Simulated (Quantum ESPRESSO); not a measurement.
**Carriers in MgSe**

How do electrons and holes move in MgSe? Find the band edges, their curvature and the transport coefficients against doping.

Calculated with Quantum ESPRESSO 7.5; DFT PBEsol, scalar-relativistic, plane waves, PseudoDojo norm-conserving pseudopotentials.

The database entry behind the starting cell differs from later determinations by our own check (0.1 to 0.3 % short, probably kX units), so it need not match the best structure at ambient conditions.

### 1. The structure

It takes space group Fm-3m (No. 225, cubic). Conventional cell: a = 5.451 Å, b = 5.451 Å, c = 5.451 Å, α = 90.00°, β = 90.00°, γ = 90.00°. Nearest to Mg lie 6 Se at 2.73 Å. Nearest to Se lie 6 Mg at 2.73 Å. Farther neighbours and most contacts between anions are not listed.

### 2. A first look on a coarse mesh

A coarse mesh with broad smearing shows cheaply whether there is a gap and how far the cell is from rest. The later settings follow from it.

Input file probe.in:

```
&CONTROL
  calculation = 'scf'
  prefix      = 'x'
  outdir      = './tmp'
  pseudo_dir  = './pseudo'
  tprnfor     = .true.
  tstress     = .true.
  verbosity   = 'high'
/
&SYSTEM
  ibrav       = 0
  nat         = 2
  ntyp        = 2
  ecutwfc     = 86.0
  occupations = 'smearing'
  smearing    = 'gaussian'
  degauss     = 0.01
/
&ELECTRONS
  conv_thr         = 1.0d-07
  mixing_beta      = 0.7
  electron_maxstep = 100
/
ATOMIC_SPECIES
 Mg     24.3050  Mg.upf
 Se     78.9710  Se.upf
CELL_PARAMETERS angstrom
     0.000000000    2.725500000    2.725500000
     2.725500000    0.000000000    2.725500000
     2.725500000    2.725500000    0.000000000
ATOMIC_POSITIONS crystal
 Mg     0.000000000   0.000000000   0.000000000
 Se     0.500000000   0.500000000   0.500000000
K_POINTS automatic
 6 6 6 0 0 0
```

Started as:

```bash
$ OMP_NUM_THREADS=1 mpirun -n 4 pw.x -nk 4 -in probe.in > probe.out
```

Output:

```text
Program PWSCF v.7.5

     This program is part of the open-source Quantum ESPRESSO suite
     for quantum simulation of materials; please cite
         "P. Giannozzi et al., J. Phys.:Condens. Matter 21 395502 (2009);
         "P. Giannozzi et al., J. Phys.:Condens. Matter 29 465901 (2017);
         "P. Giannozzi et al., J. Chem. Phys. 152 154105 (2020);
     in publications or presentations arising from this work. More details at

     Message from routine setup:
     using ibrav=0 with symmetry is DISCOURAGED, use correct ibrav instead

     G-vector sticks info
     --------------------
     sticks:   dense  smooth     PW     G-vecs:    dense   smooth      PW
     Sum        1261    1261    367                29603    29603    4645

     Using Slab Decomposition

     bravais-lattice index     =            0
     lattice parameter (alat)  =       7.2838  a.u.
     unit-cell volume          =     273.2531 (a.u.)^3
     number of atoms/cell      =            2
     number of atomic types    =            2
     number of electrons       =        26.00
     number of Kohn-Sham states=           17
     kinetic-energy cutoff     =      86.0000  Ry
     charge density cutoff     =     344.0000  Ry
     scf convergence threshold =      1.0E-07
     mixing beta               =       0.7000
     number of iterations used =            8  plain     mixing
     Exchange-correlation= PBESOL
                           (   1   4  10   8   0   0   0)

     celldm(1)=   7.283834  celldm(2)=   0.000000  celldm(3)=   0.000000
     celldm(4)=   0.000000  celldm(5)=   0.000000  celldm(6)=   0.000000

     crystal axes: (cart. coord. in units of alat)
               a(1) = (   0.000000   0.707107   0.707107 )
               a(2) = (   0.707107   0.000000   0.707107 )
               a(3) = (   0.707107   0.707107   0.000000 )

     reciprocal axes: (cart. coord. in units 2 pi/alat)
               b(1) = ( -0.707107  0.707107  0.707107 )
               b(2) = (  0.707107 -0.707107  0.707107 )
               b(3) = (  0.707107  0.707107 -0.707107 )

     PseudoPot. # 1 for Mg read from file:
     ./pseudo/Mg.upf
     Pseudo is Norm-conserving, Zval = 10.0
     Using radial grid of 1510 points,  4 beta functions with:
                l(1) =   0
                l(2) =   0
                l(3) =   1
                l(4) =   1

     PseudoPot. # 2 for Se read from file:
     ./pseudo/Se.upf
     Pseudo is Norm-conserving + core correction, Zval = 16.0
     Using radial grid of 1198 points,  6 beta functions with:
                l(1) =   0
                l(2) =   0
                l(3) =   1
                l(4) =   1
                l(5) =   2
                l(6) =   2

     atomic species   valence    mass     pseudopotential
     Mg               10.00    24.30500     Mg( 1.00)
     Se               16.00    78.97100     Se( 1.00)

     48 Sym. Ops., with inversion, found

                                    s                        frac. trans.

      isym =  1     identity

 cryst.   s( 1) = (     1          0          0      )
                  (     0          1          0      )
                  (     0          0          1      )

 cart.    s( 1) = (  1.0000000 -0.0000000  0.0000000 )
                  ( -0.0000000  1.0000000  0.0000000 )
                  ( -0.0000000  0.0000000  1.0000000 )

      isym =  2     180 deg rotation - cart. axis [0,0,1]

 cryst.   s( 2) = (     0          1         -1      )
                  (     1          0         -1      )
                  (     0          0         -1      )

 cart.    s( 2) = ( -1.0000000  0.0000000  0.0000000 )
                  (  0.0000000 -1.0000000  0.0000000 )
                  (  0.0000000 -0.0000000  1.0000000 )

      isym =  3     180 deg rotation - cart. axis [0,1,0]

 cryst.   s( 3) = (     0         -1          1      )
                  (     0         -1          0      )
                  (     1         -1          0      )

 cart.    s( 3) = ( -1.0000000 -0.0000000 -0.0000000 )
                  (  0.0000000  1.0000000 -0.0000000 )
                  (  0.0000000  0.0000000 -1.0000000 )

      isym =  4     180 deg rotation - cart. axis [1,0,0]

 cryst.   s( 4) = (    -1          0          0      )
                  (    -1          0          1      )
                  (    -1          1          0      )

 cart.    s( 4) = (  1.0000000  0.0000000 -0.0000000 )
                  ( -0.0000000 -1.0000000 -0.0000000 )
                  ( -0.0000000 -0.0000000 -1.0000000 )

      isym =  5     180 deg rotation - cart. axis [1,1,0]

 cryst.   s( 5) = (    -1          0          1      )
[...]
cart.    s( 5) = ( -0.0000000  1.0000000 -0.0000000 )
[...]
isym =  6     180 deg rotation - cart. axis [1,-1,0]

 cryst.   s( 6) = (     0         -1          0      )
[...]
cart.    s( 6) = (  0.0000000 -1.0000000 -0.0000000 )
[...]
isym =  7      90 deg rotation - cart. axis [0,0,-1]

 cryst.   s( 7) = (     0          1          0      )
[...]
cart.    s( 7) = (  0.0000000  1.0000000  0.0000000 )
[...]
isym =  8      90 deg rotation - cart. axis [0,0,1]

 cryst.   s( 8) = (     1          0         -1      )
[...]
cart.    s( 8) = ( -0.0000000 -1.0000000  0.0000000 )
[...]
isym =  9     180 deg rotation - cart. axis [1,0,1]

 cryst.   s( 9) = (    -1          1          0      )
[...]
cart.    s( 9) = (  0.0000000  0.0000000  1.0000000 )
[...]
isym = 10     180 deg rotation - cart. axis [-1,0,1]

 cryst.   s(10) = (     0          0         -1      )
[...]
cart.    s(10) = ( -0.0000000  0.0000000 -1.0000000 )
[...]
isym = 11      90 deg rotation - cart. axis [0,1,0]

 cryst.   s(11) = (     0          0          1      )
[...]
cart.    s(11) = ( -0.0000000 -0.0000000  1.0000000 )
[...]
isym = 12      90 deg rotation - cart. axis [0,-1,0]

 cryst.   s(12) = (     1         -1          0      )
[...]
cart.    s(12) = (  0.0000000 -0.0000000 -1.0000000 )
[...]
isym = 13     180 deg rotation - cart. axis [0,1,1]

 cryst.   s(13) = (     1          0          0      )
[...]
cart.    s(13) = ( -1.0000000  0.0000000 -0.0000000 )
[...]
isym = 14     180 deg rotation - cart. axis [0,1,-1]

[...]
1.0000   1.0000   1.0000   1.0000   1.0000   0.0000   0.0000   0.0000
     0.0000

          k = 0.2357 0.2357-0.2357 (  3675 PWs)   bands (ev):

   -67.0379 -38.3290 -38.3290 -38.3206 -38.3205 -38.3205 -33.9825 -33.9799
   -33.9799  -4.2017   3.9342   7.5273   7.5273  11.8889  14.4943  14.4943
    16.5432

     occupation numbers
     1.0000   1.0000   1.0000   1.0000   1.0000   1.0000   1.0000   1.0000
     1.0000   1.0000   1.0000   1.0000   1.0000   0.0000   0.0000   0.0000
     0.0000

          k =-0.3536-0.3536 0.3536 (  3708 PWs)   bands (ev):

   -67.0378 -38.3290 -38.3290 -38.3206 -38.3204 -38.3204 -33.9834 -33.9799
   -33.9799  -3.8585   2.9992   7.4016   7.4016  11.6948  14.0399  14.0399
    16.5992

     occupation numbers
     1.0000   1.0000   1.0000   1.0000   1.0000   1.0000   1.0000   1.0000
     1.0000   1.0000   1.0000   1.0000   1.0000   0.0000   0.0000   0.0000
     0.0000

          k = 0.2357 0.0000-0.0000 (  3667 PWs)   bands (ev):

[...]
16.4980

     occupation numbers
[...]
0.0000

          k = 0.3536 0.1179-0.1179 (  3684 PWs)   bands (ev):

[...]
16.1264

     occupation numbers
[...]
0.0000

          k =-0.2357-0.4714 0.4714 (  3676 PWs)   bands (ev):

[...]
16.8360

     occupation numbers
[...]
0.0000

          k =-0.1179-0.3536 0.3536 (  3678 PWs)   bands (ev):

[...]
16.6735

     occupation numbers
[...]
0.0000

          k = 0.0000-0.2357 0.2357 (  3677 PWs)   bands (ev):

[...]
occupation numbers
[...]
k = 0.4714 0.0000-0.0000 (  3663 PWs)   bands (ev):

[...]
occupation numbers
[...]
k =-0.1179-0.5893 0.5893 (  3680 PWs)   bands (ev):

[...]
occupation numbers
[...]
k =-0.0000-0.4714 0.4714 (  3685 PWs)   bands (ev):

[...]
occupation numbers
[...]
k =-0.7071 0.0000 0.0000 (  3692 PWs)   bands (ev):

[...]
20.1014

     occupation numbers
[...]
0.0000

          k =-0.2357-0.4714 0.7071 (  3677 PWs)   bands (ev):

[...]
17.1561

     occupation numbers
[...]
0.0000

          k =-0.1179-0.3536 0.5893 (  3688 PWs)   bands (ev):

   -67.0378 -38.3289 -38.3289 -38.3205 -38.3205 -38.3202 -33.9825 -33.9815
   -33.9805  -3.5990   3.9021   5.1477   6.2730  12.5199  13.8944  16.2379
    16.2601

     occupation numbers
     1.0000   1.0000   1.0000   1.0000   1.0000   1.0000   1.0000   1.0000
     1.0000   1.0000   1.0000   1.0000   1.0000   0.0000   0.0000   0.0000
     0.0000

          k =-0.7071 0.2357 0.0000 (  3680 PWs)   bands (ev):

   -67.0378 -38.3290 -38.3287 -38.3207 -38.3203 -38.3201 -33.9825 -33.9816
   -33.9810  -3.5121   4.1185   5.2792   5.5712  11.5477  13.7092  16.1455
    17.3947

     occupation numbers
     1.0000   1.0000   1.0000   1.0000   1.0000   1.0000   1.0000   1.0000
     1.0000   1.0000   1.0000   1.0000   1.0000   0.0000   0.0000   0.0000
     0.0000

     the Fermi energy is     8.8253 ev

!    total energy              =    -361.01476743 Ry
     estimated scf accuracy    <          7.2E-09 Ry
     smearing contrib. (-TS)   =      -0.00000000 Ry
     internal energy E=F+TS    =    -361.01476743 Ry

     The total energy is F=E-TS. E is the sum of the following terms:
     one-electron contribution =    -213.43691206 Ry
     hartree contribution      =     108.37788667 Ry
     xc contribution           =     -63.64963497 Ry
     ewald contribution        =    -192.30610706 Ry

     convergence has been achieved in   6 iterations

     Forces acting on atoms (cartesian axes, Ry/au):

     atom    1 type  1   force =    -0.00000000   -0.00000000    0.00000000
     atom    2 type  2   force =     0.00000000    0.00000000   -0.00000000
     The non-local contrib.  to forces
     atom    1 type  1   force =     0.00000000   -0.00000000   -0.00000000
     atom    2 type  2   force =    -0.00000000    0.00000000    0.00000000
     The ionic contribution  to forces
     atom    1 type  1   force =    -0.00000000   -0.00000000   -0.00000000
     atom    2 type  2   force =    -0.00000000    0.00000000   -0.00000000
     The local contribution  to forces
     atom    1 type  1   force =     0.00000000   -0.00000000    0.00000000
     atom    2 type  2   force =     0.00000000    0.00000000    0.00000000
     The core correction contribution to forces
     atom    1 type  1   force =     0.00000000    0.00000000    0.00000000
     atom    2 type  2   force =    -0.00000000    0.00000000   -0.00000000
     The Hubbard contrib.    to forces
     atom    1 type  1   force =     0.00000000    0.00000000    0.00000000
     atom    2 type  2   force =     0.00000000    0.00000000    0.00000000
     The SCF correction term to forces
     atom    1 type  1   force =     0.00000000   -0.00000000    0.00000000
     atom    2 type  2   force =    -0.00000000    0.00000000    0.00000000

     Total force =     0.000000     Total SCF correction =     0.000000

     Computing stress (Cartesian axis) and pressure

          total   stress  (Ry/bohr**3)                   (kbar)     P=        0.16
   0.00000111   0.00000000   0.00000000            0.16        0.00        0.00
   0.00000000   0.00000111   0.00000000            0.00        0.16        0.00
   0.00000000   0.00000000   0.00000111            0.00        0.00        0.16

     kinetic stress (kbar)  80564.09      0.00      0.00
                                0.00  80564.09      0.00
                                0.00      0.00  80564.09

     local   stress (kbar)  -6147.88     -0.00     -0.00
                               -0.00  -6147.88      0.00
                               -0.00      0.00  -6147.88

     nonloc. stress (kbar) -50424.95     -0.00      0.00
                               -0.00 -50424.95     -0.00
                                0.00     -0.00 -50424.95

     hartree stress (kbar)  19448.31      0.00      0.00
                                0.00  19448.31      0.00
                                0.00      0.00  19448.31

     exc-cor stress (kbar)   4746.92      0.00     -0.00
                                0.00   4746.92     -0.00
                               -0.00     -0.00   4746.92

     corecor stress (kbar) -13677.17     -0.00     -0.00
                               -0.00 -13677.17     -0.00
                               -0.00     -0.00 -13677.17

     ewald   stress (kbar) -34509.16      0.00      0.00
                                0.00 -34509.16      0.00
                                0.00      0.00 -34509.16

     hubbard stress (kbar)      0.00      0.00      0.00
                                0.00      0.00      0.00
                                0.00      0.00      0.00

     DFT-D   stress (kbar)      0.00      0.00      0.00
[...]
XDM     stress (kbar)      0.00      0.00      0.00
[...]
dft-nl  stress (kbar)      0.00      0.00      0.00
                                0.00      0.00      0.00
                                0.00      0.00      0.00

     TS-vdW  stress (kbar)      0.00      0.00      0.00
                                0.00      0.00      0.00
                                0.00      0.00      0.00

     MDB     stress (kbar)      0.00      0.00      0.00
                                0.00      0.00      0.00
                                0.00      0.00      0.00

     3D-RISM stress (kbar)      0.00      0.00      0.00
                                0.00      0.00      0.00
                                0.00      0.00      0.00

     Writing all to output data dir ./tmp/x.save/ :
     XML data file, charge density, pseudopotentials, collected wavefunctions

   JOB DONE.
```

Elapsed: 2.8 s, on 4 MPI ranks of Intel Xeon 6975P-C (Granite Rapids), shared host; peak memory 0.08 GiB.

Numbers from this step:

| Item | Value |
| --- | --- |
| free energy | -4911.8561 eV |
| energy per atom | -2455.9281 eV |
| volume per atom | 20.25 Å³ |
| pressure | 0.016 GPa |
| gap on the ground-state mesh | 1.769 eV |

The cell starts near rest (0.0 GPa), and the mesh shows a gap of 1.77 eV.

[end of part 1 of 4]

[Launcher and loader lines and one remark on files are left out of these logs.]

[Logs are printed without paths, hosts, clocks, repeated set-up lines and the standing remarks that a program may print on its own settings, such as how far it seeks lower states.]

[Hosts, paths, dates, database ids (printed as entryN), source tags and the programs' standing remarks are cut or masked in the printed files.]
